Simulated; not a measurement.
# Preparing K2SnCl6 (P2_1/c) as a host crystal, part 4 of 4

Before any defect goes in: K2SnCl6 (P2_1/c) at rest, and how it screens a charge.

Plane-wave PAW DFT, PBEsol; relaxation of the host's cell and atoms (the session's first sound run).

So far, mean electronic dielectric tensor: step 3 (dielectric tensors of the host) 2.87.

### 7. Defect free supercell relaxed from displaced atoms

This step: plane-wave PAW DFT, PBEsol; relaxation of the defect-free supercell from random displacements, a test of the host's stability.

The input, pristine.rattled/input.yaml:

```yaml
crystal:
  lattice:
    - [14.0929694083, 7.2767107871, 0.0296149679]
    - [-7.0464847042, 7.2767107871, -0.0148074839]
    - [-6.9694462303, 0.0, 9.9051384095]
  atoms:
    - { symbol: K, position: [0.0571811475, 0.3813617873, 0.7491194977] }
    - { symbol: K, position: [0.3905144808, 0.048028454, 0.7491194977] }
    - { symbol: K, position: [0.7238478141, 0.7146951207, 0.7491194977] }
    - { symbol: K, position: [0.2761521859, 0.2853048793, 0.2508805023] }
    - { symbol: K, position: [0.6094855192, 0.951971546, 0.2508805023] }
    - { symbol: K, position: [0.9428188525, 0.6186382127, 0.2508805023] }
    - { symbol: K, position: [0.2648191909, 0.7966378743, 0.2491194977] }
    - { symbol: K, position: [0.5981525243, 0.4633045409, 0.2491194977] }
    - { symbol: K, position: [0.9314858576, 0.1299712076, 0.2491194977] }
    - { symbol: K, position: [0.0685141424, 0.8700287924, 0.7508805023] }
    - { symbol: K, position: [0.4018474757, 0.5366954591, 0.7508805023] }
    - { symbol: K, position: [0.7351808091, 0.2033621257, 0.7508805023] }
    - { symbol: Sn, position: [0.1666666667, 0.3333333333, 0.5] }
    - { symbol: Sn, position: [0.5, 0.0, 0.5] }
    - { symbol: Sn, position: [0.8333333333, 0.6666666667, 0.5] }
    - { symbol: Sn, position: [0.0, 0.0, 0.0] }
    - { symbol: Sn, position: [0.3333333333, 0.6666666667, 0.0] }
    - { symbol: Sn, position: [0.6666666667, 0.3333333333, 0.0] }
    - { symbol: Cl, position: [0.1661585674, 0.5567259787, 0.9686994153] }
    - { symbol: Cl, position: [0.4994919007, 0.2233926454, 0.9686994153] }
    - { symbol: Cl, position: [0.832825234, 0.8900593121, 0.9686994153] }
    - { symbol: Cl, position: [0.2922814588, 0.9008726746, 0.9641590702] }
    - { symbol: Cl, position: [0.6256147921, 0.5675393413, 0.9641590702] }
    - { symbol: Cl, position: [0.9589481254, 0.234206008, 0.9641590702] }
    - { symbol: Cl, position: [0.1842355367, 0.5928799172, 0.4686994153] }
    - { symbol: Cl, position: [0.51756887, 0.2595465839, 0.4686994153] }
    - { symbol: Cl, position: [0.8509022033, 0.9262132506, 0.4686994153] }
    - { symbol: Cl, position: [0.1490977967, 0.0737867494, 0.5313005847] }
    - { symbol: Cl, position: [0.48243113, 0.7404534161, 0.5313005847] }
    - { symbol: Cl, position: [0.8157644633, 0.4071200828, 0.5313005847] }
    - { symbol: Cl, position: [0.3301787032, 0.9766671635, 0.4641590702] }
    - { symbol: Cl, position: [0.6635120365, 0.6433338302, 0.4641590702] }
    - { symbol: Cl, position: [0.9968453699, 0.3100004968, 0.4641590702] }
    - { symbol: Cl, position: [0.0031546301, 0.6899995032, 0.5358409298] }
    - { symbol: Cl, position: [0.3364879635, 0.3566661698, 0.5358409298] }
    - { symbol: Cl, position: [0.6698212968, 0.0233328365, 0.5358409298] }
    - { symbol: Cl, position: [0.2777132098, 0.7297588537, 0.7580708626] }
    - { symbol: Cl, position: [0.6110465432, 0.3964255203, 0.7580708626] }
    - { symbol: Cl, position: [0.9443798765, 0.063092187, 0.7580708626] }
    - { symbol: Cl, position: [0.0410518746, 0.765793992, 0.0358409298] }
    - { symbol: Cl, position: [0.3743852079, 0.4324606587, 0.0358409298] }
    - { symbol: Cl, position: [0.7077185412, 0.0991273254, 0.0358409298] }
    - { symbol: Cl, position: [0.0556201235, 0.936907813, 0.2419291374] }
    - { symbol: Cl, position: [0.3889534568, 0.6035744797, 0.2419291374] }
    - { symbol: Cl, position: [0.7222867902, 0.2702411463, 0.2419291374] }
    - { symbol: Cl, position: [0.167174766, 0.1099406879, 0.0313005847] }
    - { symbol: Cl, position: [0.5005080993, 0.7766073546, 0.0313005847] }
    - { symbol: Cl, position: [0.8338414326, 0.4432740213, 0.0313005847] }
    - { symbol: Cl, position: [0.2272681659, 0.2802038976, 0.7419291374] }
    - { symbol: Cl, position: [0.5606014992, 0.9468705643, 0.7419291374] }
    - { symbol: Cl, position: [0.8939348325, 0.613537231, 0.7419291374] }
    - { symbol: Cl, position: [0.1060651675, 0.386462769, 0.2580708626] }
    - { symbol: Cl, position: [0.4393985008, 0.0531294357, 0.2580708626] }
    - { symbol: Cl, position: [0.7727318341, 0.7197961024, 0.2580708626] }
basis:
  ecutwfc: 420
  xc_grid: 2
hamiltonian:
  xc: pbesol
kpoints:
  mp_grid: { grid: [1, 1, 1], shift: [0.25, 0.25, 0.25] }
scf:
  occupations: { method: fermi_dirac, width: 0.01 }
  max_iter: 80
output:
  forces: true
relax:
  f_tol: 0.01
  max_steps: 120
  random_displacement: { amplitude: 0.08, seed: 629 }
checkpoint:
  write: "../pristine.rattled.run"
  compress: false
  write_wavefunctions: false
  write_every: 100000
```

On the command line:

```
$ dft run input.yaml --threads 4 --pin off --max-ram 7536MiB --backend cpu --events-out ev --progress --plain --runs-dir out
```

Numbers of over 12 decimals in the logs are rounded to 6 here.

The program printed:

```text
[...]
Crystal: 54 atoms, lattice volume = 1525.918 Å³
Basis set: ecut = 420 eV, 29843 PW (Γ), exchange–correlation on 216×144×162 points (8 copies of the dense FFT grid, shifted against one another)
Bands: 276, of which v1, the nominal top of the filled ones, is band 222 counted from 1 (221 counted from 0)
Symmetry: 1 space group operations
k-points: 1
[...]
SCF iter   1: F=—  HF=-92158.886267 eV  |F-HF|=—  |Δ(HF+E_count)|=         —  Δρ=3.92e-3  dr2=3.48e-1  ethr=1.77e-3  ⟨swp⟩=7.0  Hψ=1273  notcnv=0  defer=24
[...]
SCF iter   6: F=-92158.786405 eV  HF=-92158.786405 eV  |F-HF|=3.16e-7  |Δ(HF+E_count)|=   1.45e-5  Δρ=5.09e-6  dr2=5.80e-7  ethr=5.63e-10  ⟨swp⟩=5.0  Hψ=922  notcnv=0
SCF 1 converged in 6 iterations: F = -92158.786405 eV  dr2 = 5.80e-7
[...]
relax step   1: F+E_penalty+E_count = -92158.78640540 eV  Δ(F+E_penalty+E_count) = +0.000e0 eV  max|allowed force component| = 1.491e0 eV/Å  Δτ_max = 0.0000 Å  (6 SCF iters, dr2 threshold 2.50e-6 eV, accepted)
[...]
relax step   2: F+E_penalty+E_count = -92159.27542153 eV  Δ(F+E_penalty+E_count) = -4.890e-1 eV  max|allowed force component| = 3.376e-1 eV/Å  Δτ_max = 0.1732 Å  (5 SCF iters, dr2 threshold 1.00e-4 eV, accepted)
relax step   3: F+E_penalty+E_count = -92159.50533961 eV  Δ(F+E_penalty+E_count) = -2.299e-1 eV  max|allowed force component| = 1.160e-2 eV/Å  Δτ_max = 0.1041 Å  (6 SCF iters, dr2 threshold 7.13e-6 eV, accepted)
relax step   4: F+E_penalty+E_count = -92159.50534118 eV  Δ(F+E_penalty+E_count) = -1.571e-6 eV  max|allowed force component| = 1.144e-2 eV/Å  Δτ_max = 0.0000 Å  (4 SCF iters, accepted)
relax step   5: F+E_penalty+E_count = -92159.50739420 eV  Δ(F+E_penalty+E_count) = -2.053e-3 eV  max|allowed force component| = 3.777e-3 eV/Å  Δτ_max = 0.0297 Å  (7 SCF iters, accepted)
SCF iter   1: F=—  HF=-92159.507237 eV  |F-HF|=—  |Δ(HF+E_count)|=         —  Δρ=4.88e-4  dr2=3.07e-3  ethr=8.17e-6  ⟨swp⟩=3.0  Hψ=531  notcnv=0  defer=48
[...]
SCF iter   6: F=-92159.507579 eV  HF=-92159.507579 eV  |F-HF|=1.18e-8  |Δ(HF+E_count)|=   1.16e-7  Δρ=9.37e-7  dr2=2.28e-8  ethr=2.25e-11  ⟨swp⟩=4.0  Hψ=829  notcnv=0
SCF 6 converged in 6 iterations: F = -92159.507579 eV  dr2 = 2.28e-8
relax step   6: F+E_penalty+E_count = -92159.50757857 eV  Δ(F+E_penalty+E_count) = -1.844e-4 eV  max|allowed force component| = 3.136e-3 eV/Å  Δτ_max = 0.0101 Å  (6 SCF iters, accepted)
SCF converged after 6 iterations
Free energy (F): -92159.507579 eV
[...]
Internal energy: -92159.507579 eV  (E = F + TS)
E sigma→0 (E₀):  -92159.507579 eV
Fermi energy:    3.148091 eV
[...]
--- Forces (eV/Å), atoms counted from 1 ---
  atom   1  K     -0.00115147     0.00176939    -0.00162425
  atom   2  K      0.00111994     0.00123686     0.00030799
  atom   3  K     -0.00120211    -0.00004153    -0.00248475
  atom   4  K      0.00215766     0.00081100     0.00120306
  atom   5  K      0.00098365    -0.00199080     0.00204076
  atom   6  K     -0.00185290    -0.00068994     0.00084095
  atom   7  K      0.00053560     0.00244283     0.00180255
  atom   8  K     -0.00023092    -0.00100603     0.00051300
  atom   9  K     -0.00072033    -0.00192397     0.00023838
  atom  10  K      0.00169009    -0.00208705    -0.00156040
  atom  11  K      0.00016012     0.00162424    -0.00072822
  atom  12  K     -0.00266419    -0.00107578    -0.00117682
  atom  13  Sn    -0.00105341     0.00086650     0.00192685
  atom  14  Sn    -0.00078734     0.00072100     0.00163798
  atom  15  Sn     0.00016388    -0.00290363    -0.00146334
  atom  16  Sn     0.00028609    -0.00195657     0.00165032
  atom  17  Sn    -0.00122098     0.00313623    -0.00014813
  atom  18  Sn    -0.00066008    -0.00131355     0.00011380
  atom  19  Cl     0.00096458    -0.00115245    -0.00134889
  atom  20  Cl     0.00037082     0.00096664    -0.00008683
  atom  21  Cl     0.00076554     0.00161387     0.00078109
  atom  22  Cl    -0.00177825    -0.00248050     0.00012740
  atom  23  Cl    -0.00050645    -0.00007544     0.00112988
  atom  24  Cl    -0.00131956     0.00044643     0.00115135
  atom  25  Cl    -0.00190166    -0.00070079    -0.00032078
  atom  26  Cl    -0.00183228    -0.00019365     0.00126839
  atom  27  Cl    -0.00119212     0.00119996     0.00072649
  atom  28  Cl     0.00159578     0.00036799    -0.00011181
  atom  29  Cl     0.00143872    -0.00016880    -0.00155254
  atom  30  Cl     0.00139565     0.00129258    -0.00112359
  atom  31  Cl     0.00206673    -0.00060409    -0.00204943
  atom  32  Cl     0.00222262     0.00056762    -0.00110182
  atom  33  Cl     0.00223302    -0.00143142    -0.00129354
  atom  34  Cl    -0.00083188     0.00109115     0.00076686
  atom  35  Cl    -0.00283622     0.00089277    -0.00098595
  atom  36  Cl    -0.00086232     0.00046529     0.00202954
  atom  37  Cl    -0.00065857     0.00061970     0.00066404
  atom  38  Cl     0.00025518     0.00041312     0.00027604
  atom  39  Cl    -0.00074125     0.00036046    -0.00019041
  atom  40  Cl     0.00008395     0.00032666    -0.00178228
  atom  41  Cl     0.00216302    -0.00064383    -0.00085224
  atom  42  Cl     0.00192326     0.00124317     0.00000984
  atom  43  Cl     0.00104811    -0.00059143     0.00103235
  atom  44  Cl     0.00088575    -0.00277900    -0.00025226
  atom  45  Cl     0.00061658    -0.00000505    -0.00110982
  atom  46  Cl    -0.00105843     0.00014288    -0.00002462
  atom  47  Cl    -0.00102817    -0.00059057    -0.00003785
  atom  48  Cl     0.00082154     0.00065688     0.00067346
  atom  49  Cl    -0.00037118    -0.00063275    -0.00016059
  atom  50  Cl    -0.00016026    -0.00143516     0.00034188
  atom  51  Cl     0.00014806    -0.00025231     0.00179728
  atom  52  Cl    -0.00033907    -0.00003126    -0.00171327
  atom  53  Cl    -0.00136405     0.00118728    -0.00029970
  atom  54  Cl     0.00223169     0.00229568     0.00057585
  max |Σ_I F_I| component: 4.32e-5 eV/Å
--- Relaxed structure (6 steps of the walk, 6 accepted, 0 SCFs on fresh bases) ---
  F+E_penalty+E_count = -92159.50757857 eV   max|allowed force component| = 3.136e-3 eV/Å
  atoms:
    - { symbol: K, position: [0.057732, 0.381171, 0.749326] }
    - { symbol: K, position: [0.390709, 0.047230, 0.748960] }
    - { symbol: K, position: [0.724299, 0.714282, 0.749184] }
    - { symbol: K, position: [0.276356, 0.285338, 0.250427] }
    - { symbol: K, position: [0.609735, 0.952063, 0.249962] }
    - { symbol: K, position: [0.943183, 0.618780, 0.250288] }
    - { symbol: K, position: [0.264790, 0.795953, 0.248750] }
    - { symbol: K, position: [0.598432, 0.463323, 0.248671] }
    - { symbol: K, position: [0.931691, 0.130287, 0.248589] }
    - { symbol: K, position: [0.069175, 0.870294, 0.750864] }
    - { symbol: K, position: [0.402252, 0.535941, 0.750996] }
    - { symbol: K, position: [0.735802, 0.203182, 0.750419] }
    - { symbol: Sn, position: [0.167039, 0.333066, 0.499852] }
    - { symbol: Sn, position: [0.500257, -0.000366, 0.499561] }
    - { symbol: Sn, position: [0.833717, 0.666720, 0.499676] }
    - { symbol: Sn, position: [0.000289, -1.2379709337516728e-5, -0.000405] }
    - { symbol: Sn, position: [0.333757, 0.666367, -0.000121] }
    - { symbol: Sn, position: [0.666968, 0.333152, -0.000436] }
    - { symbol: Cl, position: [0.166479, 0.557460, 0.969132] }
    - { symbol: Cl, position: [0.499673, 0.223791, 0.968494] }
    - { symbol: Cl, position: [0.832958, 0.890793, 0.968415] }
    - { symbol: Cl, position: [0.293335, 0.901199, 0.963618] }
    - { symbol: Cl, position: [0.626249, 0.567693, 0.963443] }
    - { symbol: Cl, position: [0.959707, 0.234626, 0.963466] }
    - { symbol: Cl, position: [0.185295, 0.592673, 0.468719] }
    - { symbol: Cl, position: [0.518186, 0.259415, 0.467596] }
    - { symbol: Cl, position: [0.851666, 0.926368, 0.468040] }
    - { symbol: Cl, position: [0.148768, 0.073483, 0.530924] }
    - { symbol: Cl, position: [0.482332, 0.739857, 0.531671] }
    - { symbol: Cl, position: [0.815750, 0.407014, 0.531244] }
    - { symbol: Cl, position: [0.330586, 0.977051, 0.464236] }
    - { symbol: Cl, position: [0.664018, 0.643920, 0.464279] }
    - { symbol: Cl, position: [0.997342, 0.310711, 0.464270] }
    - { symbol: Cl, position: [0.003403, 0.689339, 0.535140] }
    - { symbol: Cl, position: [0.336761, 0.355456, 0.535485] }
    - { symbol: Cl, position: [0.669928, 0.022354, 0.534895] }
    - { symbol: Cl, position: [0.277607, 0.728514, 0.757945] }
    - { symbol: Cl, position: [0.611162, 0.395669, 0.757708] }
    - { symbol: Cl, position: [0.944467, 0.062563, 0.757719] }
    - { symbol: Cl, position: [0.040890, 0.765301, 0.035779] }
    - { symbol: Cl, position: [0.374229, 0.431615, 0.036120] }
    - { symbol: Cl, position: [0.707676, 0.098606, 0.035723] }
    - { symbol: Cl, position: [0.056074, 0.937492, 0.241452] }
    - { symbol: Cl, position: [0.389873, 0.604228, 0.241782] }
    - { symbol: Cl, position: [0.722835, 0.270637, 0.241472] }
    - { symbol: Cl, position: [0.167639, 0.108977, 0.030806] }
    - { symbol: Cl, position: [0.501013, 0.775419, 0.030570] }
    - { symbol: Cl, position: [0.834271, 0.442518, 0.030699] }
    - { symbol: Cl, position: [0.227887, 0.279937, 0.741812] }
    - { symbol: Cl, position: [0.561389, 0.947557, 0.741450] }
    - { symbol: Cl, position: [0.894754, 0.614123, 0.741593] }
    - { symbol: Cl, position: [0.106173, 0.386231, 0.257890] }
    - { symbol: Cl, position: [0.439172, 0.051698, 0.257713] }
    - { symbol: Cl, position: [0.772628, 0.719276, 0.257723] }
```

It took 85 s on 4 threads of AMD EPYC 7R32 (Zen 2), shared host; peak memory 2.4 GiB.

The steps of the relaxation:

| step | energy less that of the first step (eV) | largest force component (eV/Å) |
| --- | --- | --- |
| 1 | 0.0000 | 1.4914 |
| 2 | -0.4890 | 0.3376 |
| 3 | -0.7189 | 0.0116 |
| 4 | -0.7189 | 0.0114 |
| 5 | -0.7210 | 0.0038 |
| 6 | -0.7212 | 0.0031 |

The atoms that moved most (Å, from the sites as typed, ahead of the random displacement, the mean shift of all atoms taken out):

| atom | dx | dy | dz | length |
| --- | --- | --- | --- | --- |
| Cl19 | -0.012 | 0.007 | 0.007 | 0.015 |
| Cl47 | 0.012 | -0.006 | -0.004 | 0.014 |
| Cl53 | 0.001 | -0.013 | -0.001 | 0.013 |
| Cl26 | 0.009 | 0.002 | -0.008 | 0.012 |
| Cl22 | 0.008 | 0.009 | -0.002 | 0.012 |
| Cl29 | -0.008 | -0.006 | 0.007 | 0.012 |
| Cl41 | -0.006 | -0.008 | 0.006 | 0.012 |
| Cl36 | 0.007 | -0.008 | -0.006 | 0.012 |

The relaxation ends 13 meV an atom lower than the displaced start, with a largest force component of 0.0031 eV/Å.

### 8. Outcome

```yaml
primitive_cell_vectors_lengths: 7.047, 7.277, 12.111 Å
electronic_dielectric_constant: principal values (2.86, 2.86, 2.88)
static_dielectric_constant: principal values (5.71, 6.14, 6.27)
gap_on_the_k_mesh_of_the_response_run_pbesol: 2.87 eV
supercell_relaxed_in_its_symmetry_less_the_displaced_and_relaxed_one: 0.000 eV
energy_an_atom_at_one_point_at_less_that_on_the_dense_mesh: 0.000 eV
```

What this shows: Step 7: The energy fell by 0.721 eV from the randomly displaced start; against the sites as typed, Cl19 ends farthest off, by 0.02 Å, once the mean shift is taken out. The displaced cell ends within 0.01 eV of the symmetric one relaxed in its symmetry, so no lower structure shows in this supercell. The k-mesh can miss the band edges, so this gap is an upper bound at this level. All at zero temperature.

[Logs are printed without paths, hosts, clocks, repeated set-up lines and the standing remarks that a program may print on its own settings, such as how far it seeks lower states.]

[Hosts, paths, dates, database ids (printed as entryN), source tags and the programs' standing remarks are cut or masked in the printed files.]

[Runs of the host that timed out are not shown.]

[For some hosts the program warned that the k-mesh of the response run may be too coarse for force constants and the static dielectric constant; such warnings are not always shown.]
